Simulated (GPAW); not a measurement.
# Bands by layer and vacuum level of the (100) face of fcc Al (5-atom slab), part 3 of 3

Aim: the bands that angle-resolved photoemission would see on the (100) face of fcc Al (5-atom slab), and the vacuum level.

From the literature, measured:
- Work function, clean Al(100): 4.41 eV (quoted literature experimental value). Quoted in “Microstructure, Corrosion and Mechanical Properties of TiC Particles/Al-5Mg Composite Fillers for Tungsten Arc Welding of 5083 Aluminum Alloy”, 2019, pmc:6766326.
- Band energy, surface-state band bottom at Gamma-bar, energy below Fermi level: 2.76 eV (angle-resolved UPS (He I); sputtered and annealed clean single-crystal surface; Band bottom from a parabolic fit to the photoemission dispersion; Table II credits the experimental values to ref. 10). Quoted in “Theoretical analysis of the electronic structure of the stable and metastable c(2x2) phases of Na on Al(001): Comparison with angle-resolved ultra-violet photoemission spectra”, 1998, arxiv:cond-mat/9808012.

GPAW 26.7.0; DFT, PBEsol, PAW datasets of GPAW, plane waves, scalar-relativistic.

So far, work function, upper face (eV): step 2 (relaxing the atoms) 4.31.

### 3. Layer-resolved bands, DOS and potential (continued)

Peaks of A(k,E) at the labelled points: for each region the eleven nearest the zero at most, each over 6 % of that point's highest, and the highest may be left out; weight and spread sum the levels within three half widths or 0.3 eV, so near peaks share levels. Peaks of the spectral function, the first 40 of 59 rows:

```tsv
point	weight on	E (eV)	A (1/eV)	weight near the peak	rms spread of levels (eV)
M	total	-2.48	6.52	2	0
M	total	-1.7	6.764	2	0
M	total	-1.16	5.342	2	0.055
M	total	-0.34	7.882	4	0.143
M	total	-0.12	4.534	3	0.112
M	total	1	3.781	2	0.136
M	total	1.28	4.086	3	0.21
M	total	1.5	3.814	2	0.121
M	top	-2.48	1.681	0.508	0
M	top	-1.7	2.952	0.893	0
M	top	-1.2	1.371	0.476	0.055
M	top	-0.34	2.734	1.533	0.152
M	top	-0.12	1.87	1.104	0.116
M	top	1	1.36	0.689	0.136
M	top	1.28	1.367	1.054	0.214
M	top	1.5	1.371	0.691	0.121
M	middle	-2.48	3.157	0.983	0
M	middle	-1.7	0.86	0.213	0
M	middle	-1.14	2.691	1.048	0.055
M	middle	-0.34	2.414	0.935	0.104
M	middle	1	1.06	0.621	0.135
M	middle	1.28	1.352	0.892	0.201
M	middle	1.5	1.073	0.619	0.12
Γ	total	-6.38	3.19	1	0
Γ	total	-4	3.19	1	0
Γ	total	-2.14	3.2	1	0
Γ	total	0.84	3.186	1	0
Γ	top	-6.38	1.076	0.337	0
Γ	top	-4	1.34	0.42	0
Γ	top	-2.14	1.208	0.378	0
Γ	top	0.84	1.245	0.391	0
Γ	middle	-6.38	1.038	0.326	0
Γ	middle	-4	0.51	0.159	0
Γ	middle	-2.14	0.782	0.245	0
Γ	middle	0.84	0.681	0.214	0
X	total	-6.2	6.228	2	0.02
X	total	-5.4	4.753	2	0.062
X	total	-5.36	4.746	2	0.062
X	total	-3.96	6.202	2	0.019
X	total	-2.18	3.56	2	0.145
```

From the Fermi level. Planar mean, electrostatic potential against z:

```tsv
z (Å)	planar mean, electrostatic potential (eV)
0.0	4.34
0.5	4.34
1.0	4.34
1.5	4.34
2.0	4.34
2.5	4.34
3.0	4.34
3.5	4.34
4.0	4.32
4.5	4.24
5.0	3.96
5.5	3.01
6.0	0.0368
6.5	-7.37
7.0	-12.9
7.5	-5.36
8.0	-1.90
8.5	-7.11
9.0	-13.2
9.5	-5.92
10.0	-1.53
10.5	-5.65
11.0	-13.2
11.5	-7.38
12.0	-1.67
12.5	-4.40
13.0	-12.6
13.5	-8.94
14.0	-2.26
14.5	-3.99
15.0	-12.0
15.5	-9.31
16.0	-1.02
16.5	2.64
17.0	3.85
17.5	4.21
18.0	4.31
18.5	4.33
19.0	4.34
19.5	4.34
20.0	4.34
20.5	4.34
21.0	4.34
21.5	4.34
```

The DOS has structure finer than the step of the table below, so its rows give means over 0.5 eV, whole bins alone (the curve runs from -11.9 to 1.2 eV). Peaks (eV: height): -6.10: 2.17, -4.00: 2.27, -3.20: 2.35, -2.60: 2.31, -1.80: 3.21, -1.00: 2.82, 0.00: 2.78.

Table of DOS by E, zero at the Fermi level; means over each step:

E (eV), DOS (states/eV/cell) and a bar:
```
    -11.5       0.00 
    -11.0       0.01 
    -10.5       0.26 ###
    -10.0       0.41 #####
     -9.5       0.66 ########
     -9.0       0.77 ##########
     -8.5       0.75 ##########
     -8.0       0.99 #############
     -7.5       1.17 ###############
     -7.0       1.03 #############
     -6.5       1.04 #############
     -6.0       1.68 #####################
     -5.5       1.23 ################
     -5.0       1.63 #####################
     -4.5       1.22 ################
     -4.0       1.89 ########################
     -3.5       1.72 ######################
     -3.0       1.83 #######################
     -2.5       2.06 ##########################
     -2.0       2.19 ############################
     -1.5       1.87 ########################
     -1.0       2.36 ##############################
     -0.5       2.20 ############################
      0.0       2.18 ############################
      0.5       1.96 #########################
```

Electrostatic potential energy averaged over the atom's compensation charge by atom:

```tsv
atom	electrostatic potential energy averaged over the atom's compensation charge (eV)
Al1	-64.2
Al2	-64.2
Al3	-64.2
Al4	-64.2
Al5	-64.2
```

States with weight above 0.08 nearest the zero at M of the zone, within the window kept, -8.0 to 1.5 eV (levels that the program groups as degenerate share a row):

```tsv
E (eV)	weight, total	weight, top	weight, middle
-2.47	2.00	0.51	0.98
-1.70	2.00	0.89	0.21
-1.22	1.00	0.27	0.47
-1.10	1.00	0.21	0.58
-0.51	1.00	0.43	0.14
-0.34	2.00	0.66	0.68
-0.10	1.00	0.44	0.11
1.00	1.00	0.36	0.27
1.27	1.00	0.33	0.35
```

States with weight above 0.08 nearest the zero at Γ of the zone, within the window kept, -8.0 to 1.5 eV (levels that the program groups as degenerate share a row):

```tsv
E (eV)	weight, total	weight, top	weight, middle
-6.38	1.00	0.34	0.33
-4.01	1.00	0.42	0.16
-2.14	1.00	0.38	0.24
0.85	1.00	0.39	0.21
```

States with weight above 0.08 nearest the zero at X of the zone, within the window kept, -8.0 to 1.5 eV (levels that the program groups as degenerate share a row):

```tsv
E (eV)	weight, total	weight, top	weight, middle
-6.22	1.00	0.25	0.51
-6.18	1.00	0.23	0.54
-5.44	1.00	0.44	0.12
-5.32	1.00	0.43	0.13
-3.97	1.00	0.33	0.34
-3.94	1.00	0.34	0.33
-2.19	1.00	0.35	0.30
-1.90	1.00	0.32	0.37
-0.02	1.00	0.42	0.16
0.69	1.00	0.42	0.16
```

The largest force component on a free atom is 0.093 eV/Å, so the geometry isn't quite at rest for these settings. The work function differs by 0.03 eV from that of the relaxation's coarser mesh, a measure of the mesh error.

### 4. Results

* work function: 4.34 eV

In words: The Fermi level of the (100) face of fcc Al (5-atom slab) lies 4.34 eV below the vacuum. No level with weight over 0.3 between −3.0 and 1.5 eV at the labelled points has over 36 % of its weight in the top region and under 6 % in the middle, the test used here for a surface state; levels near these limits can still be surface states of a thicker slab. Against experiment, the work function is 4.34 eV here and 4.41 eV measured (quoted in “Microstructure, Corrosion and Mechanical Properties of TiC Particles/Al-5Mg Composite Fillers for Tungsten Arc Welding of 5083 Aluminum Alloy”, 2019, pmc:6766326), 0.07 eV lower in the calculation. Small or evenly spaced maxima in the DOS and spectra can be ripples of the k-mesh or the slab's few quantum-well levels. The slab's own atoms span 8.2 Å, so bulk bands appear as a few quantum-well levels, and states of the two faces can mix.

What the underlying runs cost (GPAW, PBEsol, Al, 5 atoms, cutoff 420 eV), all on 2 MPI ranks of Intel Xeon at 2.80GHz (Skylake/Cascade Lake), shared host:

| run | k-mesh | wall time |
| --- | --- | --- |
| relaxation | 10×10×1 | 67 s |
| SCF and bands | 14×14×1 | 53 s |

[Logs are printed without paths, hosts, clocks, repeated set-up lines and the standing remarks that a program may print on its own settings, such as how far it seeks lower states.]

[Hosts, paths, dates, database ids (printed as entryN), source tags and the programs' standing remarks are cut or masked in the printed files.]

[Maps of the electrostatic potential energy from the unnamed code leave out the sawtooth potential of an applied field or a dipole correction, so their vacuum need not be flat; work functions include it.]
